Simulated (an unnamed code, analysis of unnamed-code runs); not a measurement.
# V_S (site 2) in Li9S3N (Pm-3m): charge-transition levels and formation energies

Aim: at which Fermi levels does V_S (site 2) in Li9S3N (Pm-3m) change its charge? The model is a cell of 78 host atoms with 1 S taken out.

Calculated with the unnamed code; place-levels on PBEsol runs: charge-transition levels and formation energies with image-charge correction and potential alignment at the atomic sites.

## 1. The structure

The cell holds 77 atoms: 54 Li, 17 S and 6 N. Its edges and angles: a = 12.197 Å, b = 7.714 Å, c = 10.909 Å, α = 90.0°, β = 90.0°, γ = 108.4°. It derives from Li9S3N (space group Pm-3m). Nearest the centre at fractional (0.667, 0.833, 0.500): Li3 at 2.48 Å, Li54 at 2.48 Å, Li57 at 2.48 Å, Li9 at 2.48 Å, Li24 at 2.48 Å, Li51 at 2.48 Å, Li44 at 2.48 Å, Li26 at 2.48 Å.

As a file:

```xyz
77
Lattice="10.9095 5.4547 0.0000 -5.4547 5.4547 0.0000 0.0000 0.0000 10.9095" Properties=species:S:1:pos:R:3 pbc="T T T"
Li   -1.1835    1.1835    4.2713
Li   -1.1835    6.6382    4.2713
Li    4.2713    6.6382    4.2713
Li    1.1835    1.1835    1.1835
Li    1.1835    6.6382    1.1835
Li    6.6382    6.6382    1.1835
Li   -1.1835    4.2713    4.2713
Li    4.2713    4.2713    4.2713
Li    4.2713    9.7260    4.2713
Li   -4.2713    4.2713    1.1835
Li    1.1835    4.2713    1.1835
Li    6.6382    4.2713    1.1835
Li   -1.1835    1.1835    1.1835
Li   -1.1835    6.6382    1.1835
Li    4.2713    6.6382    1.1835
Li   -1.1835    4.2713    1.1835
Li    4.2713    4.2713    1.1835
Li    4.2713    9.7260    1.1835
Li   -2.7274    2.7274    2.7274
Li    2.7274    2.7274    2.7274
Li    2.7274    8.1821    2.7274
Li   -4.2713    4.2713    4.2713
Li    1.1835    4.2713    4.2713
Li    6.6382    4.2713    4.2713
Li    1.1835    1.1835    4.2713
Li    1.1835    6.6382    4.2713
Li    6.6382    6.6382    4.2713
S    -2.7274    2.7274    0.0000
S     2.7274    2.7274    0.0000
S     2.7274    8.1821    0.0000
S     0.0000    2.7274    2.7274
S     5.4547    2.7274    2.7274
S     5.4547    8.1821    2.7274
S    -2.7274    5.4547    2.7274
S     2.7274    5.4547    2.7274
S     8.1821    5.4547    2.7274
N     0.0000    0.0000    0.0000
N     0.0000    5.4547    0.0000
N     5.4547    5.4547    0.0000
Li   -1.1835    1.1835    9.7260
Li   -1.1835    6.6382    9.7260
Li    4.2713    6.6382    9.7260
Li    1.1835    1.1835    6.6382
Li    1.1835    6.6382    6.6382
Li    6.6382    6.6382    6.6382
Li   -1.1835    4.2713    9.7260
Li    4.2713    4.2713    9.7260
Li    4.2713    9.7260    9.7260
Li   -4.2713    4.2713    6.6382
Li    1.1835    4.2713    6.6382
Li    6.6382    4.2713    6.6382
Li   -1.1835    1.1835    6.6382
Li   -1.1835    6.6382    6.6382
Li    4.2713    6.6382    6.6382
Li   -1.1835    4.2713    6.6382
Li    4.2713    4.2713    6.6382
Li    4.2713    9.7260    6.6382
Li   -2.7274    2.7274    8.1821
Li    2.7274    2.7274    8.1821
Li    2.7274    8.1821    8.1821
Li   -4.2713    4.2713    9.7260
Li    1.1835    4.2713    9.7260
Li    6.6382    4.2713    9.7260
Li    1.1835    1.1835    9.7260
Li    1.1835    6.6382    9.7260
Li    6.6382    6.6382    9.7260
S    -2.7274    2.7274    5.4547
S     2.7274    2.7274    5.4547
S     0.0000    2.7274    8.1821
S     5.4547    2.7274    8.1821
S     5.4547    8.1821    8.1821
S    -2.7274    5.4547    8.1821
S     2.7274    5.4547    8.1821
S     8.1821    5.4547    8.1821
N     0.0000    0.0000    5.4547
N     0.0000    5.4547    5.4547
N     5.4547    5.4547    5.4547
```

The host's dielectric constants go in as inputs: 4.54 for the electrons alone, 11.18 with the ions, from a response run on this crystal (DFPT, PBEsol) at that run's own cell.

The cell's shortest repeat is 7.7 Å.

## 2. Charge states

Levels follow from differences of total energies between charge states, each relaxed by itself.

Random displacements of about 0.03 Å break the site symmetry at the start, so that the relaxation can reach a distorted minimum if there is one. Forces are taken at the zone centre alone. The cell holds 1 electron fewer than the neutral one, with a uniform background that keeps it neutral on the whole. The electron count is odd, so at least one spin is unpaired; this run locks the moment at 1 μB.

The sampling was tested on the host first: at the k-points planned (1x1x1 Gamma-centred) its energy lies 0.038 eV an atom from the dense-mesh value, so the final energies take a denser sampling.

One state's input; the others differ in charge, spin, start and seed, and in occupations where the table says so.

qp1_M1.relax_smeared/input.yaml

```yaml
crystal:
  lattice:
    - [10.90945604, 5.45472802, 0.0]
    - [-5.45472802, 5.45472802, 0.0]
    - [0.0, 0.0, 5.45472802]
  atoms:
    - { symbol: Li, position: [0.0, 0.21696274, 0.78303726] }
    - { symbol: Li, position: [0.33333333, 0.8836294, 0.78303726] }
    - { symbol: Li, position: [0.66666667, 0.55029607, 0.78303726] }
    - { symbol: Li, position: [0.14464182, 0.07232091, 0.21696274] }
    - { symbol: Li, position: [0.47797516, 0.73898758, 0.21696274] }
    - { symbol: Li, position: [0.81130849, 0.40565425, 0.21696274] }
    - { symbol: Li, position: [0.18869151, 0.59434575, 0.78303726] }
    - { symbol: Li, position: [0.52202484, 0.26101242, 0.78303726] }
    - { symbol: Li, position: [0.85535818, 0.92767909, 0.78303726] }
    - { symbol: Li, position: [0.0, 0.78303726, 0.21696274] }
    - { symbol: Li, position: [0.33333333, 0.44970393, 0.21696274] }
    - { symbol: Li, position: [0.66666667, 0.1163706, 0.21696274] }
    - { symbol: Li, position: [0.0, 0.21696274, 0.21696274] }
    - { symbol: Li, position: [0.33333333, 0.8836294, 0.21696274] }
    - { symbol: Li, position: [0.66666667, 0.55029607, 0.21696274] }
    - { symbol: Li, position: [0.18869151, 0.59434575, 0.21696274] }
    - { symbol: Li, position: [0.52202484, 0.26101242, 0.21696274] }
    - { symbol: Li, position: [0.85535818, 0.92767909, 0.21696274] }
    - { symbol: Li, position: [0.0, 0.5, 0.5] }
    - { symbol: Li, position: [0.33333333, 0.16666667, 0.5] }
    - { symbol: Li, position: [0.66666667, 0.83333333, 0.5] }
    - { symbol: Li, position: [0.0, 0.78303726, 0.78303726] }
    - { symbol: Li, position: [0.33333333, 0.44970393, 0.78303726] }
    - { symbol: Li, position: [0.66666667, 0.1163706, 0.78303726] }
    - { symbol: Li, position: [0.14464182, 0.07232091, 0.78303726] }
    - { symbol: Li, position: [0.47797516, 0.73898758, 0.78303726] }
    - { symbol: Li, position: [0.81130849, 0.40565425, 0.78303726] }
    - { symbol: S, position: [0.0, 0.5, 0.0] }
    - { symbol: S, position: [0.33333333, 0.16666667, 0.0] }
    - { symbol: S, position: [0.66666667, 0.83333333, 0.0] }
    - { symbol: S, position: [0.16666667, 0.33333333, 0.5] }
    - { symbol: S, position: [0.5, 0.0, 0.5] }
    - { symbol: S, position: [0.83333333, 0.66666667, 0.5] }
    - { symbol: S, position: [0.16666667, 0.83333333, 0.5] }
    - { symbol: S, position: [0.5, 0.5, 0.5] }
    - { symbol: S, position: [0.83333333, 0.16666667, 0.5] }
    - { symbol: "N", position: [0.0, 0.0, 0.0] }
    - { symbol: "N", position: [0.33333333, 0.66666667, 0.0] }
    - { symbol: "N", position: [0.66666667, 0.33333333, 0.0] }
  supercell: [1, 1, 2]
  defects: [{ vacancy: 68 }]
total_charge: 1
basis:
  ecutwfc: 420
  xc_grid: 2
hamiltonian:
  xc: pbesol
kpoints:
  mp_grid: { grid: [1, 1, 1] }
magnetization:
  spin_polarized: true
  initial_magnetization: 1
  spin_locking: { lock_magnetization: hard }
scf:
  occupations: { method: fermi_dirac, width: 0.01 }
  max_iter: 80
output:
  forces: true
  charged_corrections: { epsilon: 4.54, static_epsilon: 11.18 }
relax:
  f_tol: 0.01
  max_steps: 80
  random_displacement: { amplitude: 0.03, seed: 7 }
checkpoint:
  write: "../qp1_M1.relax_smeared.run"
  compress: false
  write_wavefunctions: true
  write_every: 100000
```

The run is started by

```bash
> dft run input.yaml --threads 4 --pin off --max-ram 7536MiB --backend cpu --events-out ev --progress --plain --runs-dir out
```

Defect states can disperse in a cell of this size, so the energy is taken again at a 2×2×2 shifted mesh, on the relaxed structure.

The run of this state that the levels use, under PBEsol:

qp1_M1.point/input.yaml

```yaml
crystal:
  checkpoint: "../qp1_M1.relax_smeared.run"
  host: checkpoint
total_charge: 1
basis:
  ecutwfc: 420
  xc_grid: 2
hamiltonian:
  xc: pbesol
kpoints:
  mp_grid: { grid: [2, 2, 2], shift: [0.5, 0.5, 0.5] }
magnetization:
  spin_polarized: true
  initial_magnetization: 1
  spin_locking: { lock_magnetization: hard }
scf:
  occupations: { method: fermi_dirac, width: 0.01 }
  max_iter: 80
output:
  forces: true
  eigenvalues: true
  charged_corrections:
    epsilon: 4.54
    static_epsilon: 11.18
    defect_position: [0.666667, 0.833333, 0.5]
  eigenstates: { localisation: true }
  populations: true
  efg: {}
  band_densities: [{ bands: [v1, v1] }, { bands: [c1, c1] }]
  write_density: true
  write_potential: true
  volumetric_format: npy
  elf: true
checkpoint:
  read: "../qp1_M1.relax_smeared.run"
  write: "../qp1_M1.point.run"
  compress: false
  write_wavefunctions: false
  write_every: 100000
```

Relaxations under PBEsol at the zone centre alone; times on 4 threads of Intel Xeon Platinum 8488C (Sapphire Rapids), shared host:

| charge | moment (μB) | occupations | outcome | steps | largest displacement against the far atoms (Å) | time |
| --- | --- | --- | --- | --- | --- | --- |
| +1 | 1 | fermi-dirac | converged | 6 | 0.18 | 47 s |
| 0 | 0 | fermi-dirac | converged | 6 | 0.14 | 21 s |

Single points under PBEsol at a 2×2×2 shifted mesh; times on 4 threads of Intel Xeon Platinum 8488C (Sapphire Rapids), shared host:

| charge | moment (μB) | occupations | outcome | time |
| --- | --- | --- | --- | --- |
| +1 | 1 | fermi-dirac | converged | 1.9 min |
| 0 | 0 | fermi-dirac | converged | 44 s |

Distances (Å) from the ideal centre to the nearest atoms after relaxation with PBEsol:

| charge | moment (μB) | 1. | 2. | 3. | 4. | 5. | 6. |
| --- | --- | --- | --- | --- | --- | --- | --- |
| 0 | 0 | Li 2.49 | Li 2.49 | Li 2.49 | Li 2.49 | Li 2.51 | Li 2.51 |
| +1 | 1 | Li 2.60 | Li 2.61 | Li 2.61 | Li 2.61 | Li 2.61 | Li 2.61 |

## 3. Levels against the band edges, PBEsol

A charged cell interacts with its images and the background, and its potential has another zero than the host's. place-levels removes the first by a point-charge model, screened by the static dielectric constant since the ions have relaxed around the charge, and the second by comparing potentials at atoms far from the defect.

The host is a run of the defect-free crystal in the same cutoffs, grids and k-points, so that basis and sampling errors cancel in part in the differences. Its band edges come from a run of the primitive cell that searches the zone for them. Chemical potentials are energies per atom of S (S12 rings, Pnnm, not the stable S8 form), run with the same functional and cutoff.

levels.point.yaml

```yaml
host:
  run: host.point.run
  levels_from: { run: edges.point.run }
states: [qp1_M1.point.run, q0.point.run]
geometry_from:
  qp1_M1.point.run: qp1_M1.relax_smeared.run
  q0.point.run: q0.relax_smeared.run
  host.point.run: host.relax.run
chemical_potentials:
  S:
    energy: -884.879081
    dataset: "<sha256 of the dataset>"
epsilon: 4.54
static_epsilon: 11.18
vertical:
  - { from: qp1_M1.point.run, to: qp1_M1.point_neutral.run }
```

The run is started by

```bash
> dft place-levels levels.point.yaml -- --threads 4 --pin off --max-ram 7536MiB
```

Numbers of over 12 decimals in the logs are rounded to 6 here.

The log of the run:

```text
(+1/0) 1.288 eV above the valence edge, 1.066 eV under the conduction edge
formation energy of charge +1: +3.362 eV with the Fermi level at the valence edge
formation energy of charge 0: +4.650 eV with the Fermi level at the valence edge
vertical +1 to 0: no energy, since no alignment is typed
  the change from vertical[0].from (qp1_M1.point.run) to vertical[0].to (qp1_M1.point_neutral.run): by its potential at epsilon 4.54 it stands at 0.667 0.833 0.500, with an rms radius of about 2.2 Å (1.3 1.2 1.4 Å across the planes of the cell's vectors); [...]
  edges by pbesol of host.levels_from (edges.point.run), its mesh sampled to repeats of 27.27 Å (the valence edge +0.073 eV and the conduction edge -0.575 eV from those of the host's own run), gap 2.355 eV; the host is sampled to repeats of 24.39 Å
  the defect's cells are sampled to repeats of 24.39 Å, like sampling
  charge +1: -28359.5133 eV with its correction of -0.051 eV, at epsilon 11.18, aligned at sites: -0.2257 eV, mean over 67 atomic sites at or beyond 3.86 Å from the defect at [0.6667, 0.8333, 0.5000], with -0.006278 for the charge's moments and without [...]
  charge 0: +0.000 eV for its dipole among its images, +0.000 omitted
  of states[0] (qp1_M1.point.run): its sublattices stand up to 0.0116 Å off the host's, which by the two runs' forces adds about +0.01 eV to its energy against the host's, and moves the band edges: relax the crystal first, and build the cells on it
  of vertical[0].from (qp1_M1.point.run): its sublattices stand up to 0.0116 Å off the host's, which by the two runs' forces adds about +0.01 eV to its energy against the host's, and moves the band edges: relax the crystal first, and build the cells on it
```

Run time: 0.29 s. Hardware: 4 threads of Intel Xeon Platinum 8488C (Sapphire Rapids), shared host.

Levels between the charges placed, in eV above the valence top:

|  | gap (eV) | (+1/0) |
| --- | --- | --- |
| PBEsol | 2.35 | 1.29 |

Corrections by state:

| charge | moment (μB) | image terms and alignment (eV) | band filling (eV) | ε used | over the lowest of its charge, as the program ranks them, band filling apart (eV) |
| --- | --- | --- | --- | --- | --- |
| +1 | 1.0 | -0.051 | - | 11.18 | 0.000 |
| 0 | 0.0 | 0.000 | - | - | 0.000 |

The charged structures listed were also run neutral, and place-levels reads from each pair, by the potential or the spins, how wide the charge is by which they differ; that can be the carrier of either run.

| charge | rms radius (Å) | spread where it is widest against the cell (Å) | wide from (Å) | reading |
| --- | --- | --- | --- | --- |
| +1 | 2.2 | 1.15 | 1.27 | narrow |

The neutral runs of these pairs need not share the spin of the lowest neutral state, and very wide values only mean spread over the cell.

From the program's caveats on the states, each cut to its opening words:

- charge +1 (1 μB): its sublattices stand up to 0.0116 Å off the host's, which by the two runs' forces adds about +0.01 eV to its energy against the host's, and moves the band [...]

Chemical potentials of the elements' reference phases, run alike. Formation energy by charge state (elemental references; gap 2.35 eV):

| charge | at valence top (eV) | at conduction bottom (eV) | correction included (eV) |
| --- | --- | --- | --- |
| +1 | 3.36 | 5.72 | -0.05 |
| 0 | 4.65 | 4.65 | 0.00 |

(Fermi level (eV), lowest formation energy (eV)): (0.00, 3.36), (0.21, 3.58), (0.43, 3.79), (0.64, 4.00), (0.86, 4.22), (1.07, 4.43), (1.29, 4.65), (1.50, 4.65), (1.71, 4.65), (1.93, 4.65), (2.14, 4.65), (2.35, 4.65)

## 4. Effect of the sampling

The relaxations' own energies give the levels at their sampling, for comparison.

levels.relax_mesh.yaml

```yaml
host:
  run: host.relax.run
  levels_from: { run: edges.relax.run }
states: [qp1_M1.relax_smeared.run, q0.relax_smeared.run]
chemical_potentials:
  S:
    energy: -884.879081
    dataset: "<sha256 of the dataset>"
```

The run is started by

```bash
> dft place-levels levels.relax_mesh.yaml -- --threads 4 --pin off --max-ram 7536MiB
```

The log of the run:

```text
(+1/0) 1.094 eV above the valence edge, 1.260 eV under the conduction edge
formation energy of charge +1: +2.987 eV with the Fermi level at the valence edge
formation energy of charge 0: +4.082 eV with the Fermi level at the valence edge
  edges by pbesol of host.levels_from (edges.relax.run), its mesh sampled to repeats of 27.27 Å (the valence edge -0.069 eV and the conduction edge -0.010 eV from those of the host's own run), gap 2.355 eV; the host is sampled to repeats of 7.71 Å
[... the lines on each state left out ...]
```

It took 0.13 s on 4 threads.

Levels between neighbouring charges, in eV above the valence top:

|  | gap (eV) | (+1/0) |
| --- | --- | --- |
| the zone centre alone | 2.35 | 1.09 |
| a 2×2×2 shifted mesh | 2.35 | 1.29 |

Going from the zone centre alone to a 2×2×2 shifted mesh moves the levels that carry no band-filling term by up to 0.19 eV and formation energies against the elements by up to 0.57 eV.

## 5. Summary of results

```json
{
  "gap of the host": "2.35 eV (PBEsol)",
  "level (plus 1/0)": "1.29 eV above the valence top",
  "lowest of the charges placed, just above the valence top (0.02 eV)": "+1",
  "lowest of the charges placed, just below the conduction bottom (0.02 eV)": "0",
  "lowest formation energy at mid-gap of the charges run, elemental references": "4.54 eV"
}
```

**Reading.** Of the charges placed (0 and +1), the lowest changes at 1.29 eV (+1/0) above the valence top, in a gap of 2.35 eV. Charges above +1 and below 0 were not placed, so these runs say nothing of levels that involve them. States placed: +1 at 1 μB; 0 at 0 μB. Other spin states or structures, where not listed, weren't placed. Going from the zone centre alone to a 2×2×2 shifted mesh moves the levels that carry no band-filling term by up to 0.19 eV and formation energies against the elements by up to 0.57 eV. Keep in mind: the images are only 7.7 Å apart; PBEsol makes the gap too small and tends to spread out bound carriers; where a gas molecule sets a chemical potential or the host's formation energy, its binding is uncorrected; force components of up to 0.10 eV/Å remain in a run at the final settings.

[Logs are printed without paths, hosts, clocks, repeated set-up lines and the standing remarks that a program may print on its own settings, such as how far it seeks lower states.]

[Hosts, paths, dates, database ids (printed as entryN), source tags and the programs' standing remarks are cut or masked in the printed files.]

[Where a table of states has a column of steps, it counts the stored structures, which are thinned; the runs took as many ionic steps or more.]

[A defect's name tells the site on which it was built; relaxed atoms can leave that site.]

[For some hosts the program warned that the k-mesh of the response run may be too coarse for force constants and the static dielectric constant; such warnings are not shown here.]
